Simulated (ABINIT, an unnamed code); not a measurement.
**A GW run on CsTlF3 (Fm-3m) in ABINIT, with inputs changed**

What do changed inputs do to GW on CsTlF3 (Fm-3m)?

Main program and level: ABINIT 10.8.3; LDA and many-body steps on it, plane waves.

This is a report of a sequence of runs, with most program output left out.

## Step 1: Set-up

It takes space group Fm-3m (No. 225, cubic). Conventional cell: a = 9.560 Å, b = 9.560 Å, c = 9.560 Å, α = 90.00°, β = 90.00°, γ = 90.00°. Nearest to Cs lie 12 F at 3.39 Å. Nearest to Tl lie 6 F at 2.60 Å. Tl has 6 F at 2.18 Å nearest. F has 2 Tl at 2.18 to 2.60 Å and 4 Cs at 3.39 Å nearest. Farther neighbours and most contacts between anions are not listed.

The cell and positions are those that the Materials Project relaxed with its own functionals (PBE, PBE+U or r2SCAN), kept fixed. Spin-orbit coupling is left out unless a step names it.

## Step 2: Screening, 2×2×2 mesh, 208 bands, screening to 141.5 eV

This step: ABINIT 10.8.3; RPA screening on LDA, plane waves, norm-conserving pseudopotentials.

The RPA dielectric matrix is built and inverted for each q.

run.abi reads:

```
acell 3*1.0 Angstrom
rprim 
  -0.000000000000 4.779973250000 4.779973250000
  4.779973250000 -0.000000000000 4.779973250000
  4.779973250000 4.779973250000 0.000000000000
ntypat 3
znucl 55 81 9
natom 10
typat 1 1 2 2 3 3 3 3 3 3
xred 
  0.750000000000 0.750000000000 0.750000000000
  0.250000000000 0.250000000000 0.250000000000
  0.500000000000 0.500000000000 0.500000000000
  0.000000000000 0.000000000000 0.000000000000
  0.772340010000 0.227659990000 0.227659990000
  0.227659990000 0.227659990000 0.772340010000
  0.227659990000 0.772340010000 0.772340010000
  0.227659990000 0.772340010000 0.227659990000
  0.772340010000 0.227659990000 0.772340010000
  0.772340010000 0.772340010000 0.227659990000
pp_dirpath "pseudos"
pseudos "Cs.upf, Tl.upf, F.upf"
ecut 36
ngkpt 2 2 2
nshiftk 1
shiftk 0 0 0
kptopt 1
chksymbreak 0
istwfk *1
occopt 1
irdwfk 1
optdriver 3
nband 208
ecuteps 5.2
inclvkb 2
awtr 1
symchi 1
indata_prefix "in"
outdata_prefix "out"
tmpdata_prefix "tmp"
```

The run is started by

```
$ OMP_NUM_THREADS=1 mpirun -n 4 abinit run.abi > log
```

It took 4.1 min on 4 MPI ranks of Intel Xeon Platinum 8488C (Sapphire Rapids), shared host; peak memory 3.9 GiB; 17 min of CPU time.

This step gave:

- ε∞ with local fields, on this mesh, along the program's q direction: 3.338
- the same without local fields: 3.792
- plasma frequency: 25.37 eV
- plane waves in the screening matrix: 869

Local fields lower ε∞ by 12 %. On a Γ-centred mesh this coarse the value itself is usually too large, while a short band sum pulls it down.

## Step 3: Base

The self-energy is evaluated for the states that the input lists, and the levels follow from it, in one-shot runs by the linearised quasiparticle equation.

This step: G0W0 on LDA, plane waves, norm-conserving pseudopotentials.

run.abi, as its differences from that of step 2:

```diff
@@ -31,8 +31,19 @@
 irdwfk 1
-optdriver 3
+optdriver 4
 nband 208
+gwcalctyp 0
+ecutsigx 36
+symsigma 1
+nkptgw 3
+kptgw 
+  0.5000000000 0.5000000000 0.0000000000
+  0.5000000000 0.0000000000 0.0000000000
+  0.0000000000 0.0000000000 0.0000000000
+bdgw 
+  50 53
+  49 54
+  50 55
 ecuteps 5.2
-inclvkb 2
-awtr 1
-symchi 1
+irdscr 1
+ppmodel 1
 indata_prefix "in"
```

The job ended after 2.2 min (4 MPI ranks; peak memory 3.1 GiB; 8.9 min of CPU time).

This step gave:

| Property | Result |
| --- | --- |
| G0W0 gap on the points computed | 4.220 eV |
| starting gap on the mesh | 2.044 eV |
| k of the valence top | 0.5, 0.5, 0 |
| k of the conduction bottom | 0.5, 0, 0 |
| Z at the valence top | 0.8 |
| Z at the conduction bottom | 0.829 |
| least direct G0W0 gap on the computed points | 4.996 eV |

The gap on the mesh goes from 2.04 eV to 4.22 eV, a correction of +2.18 eV.

## Step 4: Exchange cutoff

run.abi, as its differences from that of step 3:

```diff
@@ -34,3 +34,3 @@
 gwcalctyp 0
-ecutsigx 36
+ecutsigx 10.8
 symsigma 1
```

The job ended after 2 min (4 MPI ranks; peak memory 2.6 GiB).

This step gave:

* G0W0 gap on the points computed: 4.039 eV
* starting gap on the mesh: 2.044 eV
* k of the valence top: 0.5, 0.5, 0
* k of the conduction bottom: 0.5, 0, 0
* Z at the valence top: 0.8
* Z at the conduction bottom: 0.829
* least direct G0W0 gap on the computed points: 4.982 eV

## Step 5: Point off the mesh

run.abi, as its differences from that of step 4:

```diff
@@ -34,13 +34,9 @@
 gwcalctyp 0
-ecutsigx 10.8
+ecutsigx 36
 symsigma 1
-nkptgw 3
+nkptgw 1
 kptgw 
-  0.5000000000 0.5000000000 0.0000000000
-  0.5000000000 0.0000000000 0.0000000000
-  0.0000000000 0.0000000000 0.0000000000
+  0.137 0.291 0
 bdgw 
-  50 53
-  49 54
-  50 55
+  51 52
 ecuteps 5.2
```

Wall time 3.8 s (4 MPI ranks); peak memory 0.22 GiB.

The run stopped with an error after 3.8 s.

The program's words: k-point [ 1.3700E-01,  2.9100E-01,  0.0000E+00]  not in the list of k points treated in the preparatory SCF run. Change kptgw, or shiftk of previous run.

The fault put into this input: point off the mesh.

## Step 6: Side by side

Times are wall times on 4 MPI ranks of Intel Xeon Platinum 8488C (Sapphire Rapids), shared host, good to a factor of about two. A run's time includes the screening step that it read.

| run | mesh | bands | screening cutoff (eV) | DFT gap (eV) | gap on the mesh (eV) | direct (eV) | ε∞ used | time |
| --- | --- | --- | --- | --- | --- | --- | --- | --- |
| base | 2×2×2 | 208 | 141.5 | 2.044 | 4.220 | 4.996 | 3.34 | 6.4 min |
| exchange cutoff | 2×2×2 | 208 | 141.5 | 2.044 | 4.039 | 4.982 | 3.34 | 6.2 min |

## Step 7: Summary of results

```
base            : 4.220 eV
exchange cutoff : 4.039 eV
known limits    : not at the basis limit; no spin-orbit coupling; coarse k mesh
```

Exchange cutoff: −0.181 eV against base (keys changed: ecutsigx). Bands and cutoff are finite, so the gap is not at the basis limit. The miss can reach some tenths of an eV and take either sign; the mesh is an error of its own. The 2×2×2 mesh is coarse for this cell, which bears on the long-range parts of exchange and screening. Where an edge is built on 6p states of lead, bismuth or thallium, scalar-relativistic gaps usually stand too wide, by a few tenths to over one eV. The many-body steps are scalar-relativistic: spin-orbit coupling is not in them.

[Paths, hosts, dates, memory and timing lines, banners, echoed tables and standing remarks are left out of the program output.]

[Logs are printed without paths, hosts, clocks, repeated set-up lines and the standing remarks that a program may print on its own settings, such as how far it seeks lower states.]

[Runs of the session that timed out or met a known fault of the program may be left out.]

[Hosts, paths, dates, database ids (printed as entryN), source tags and the programs' standing remarks are cut or masked in the printed files.]

[G0W0 gaps are taken among the corrected bands and points alone; a level outside them can change the order at an edge.]

[Where the unnamed code stands beside ABINIT at settings called matched, ABINIT's density can come from a denser mesh and the files from another edition; pairs whose starting gaps differed by over 0.03 eV were left out, so agreement reads better than it is.]
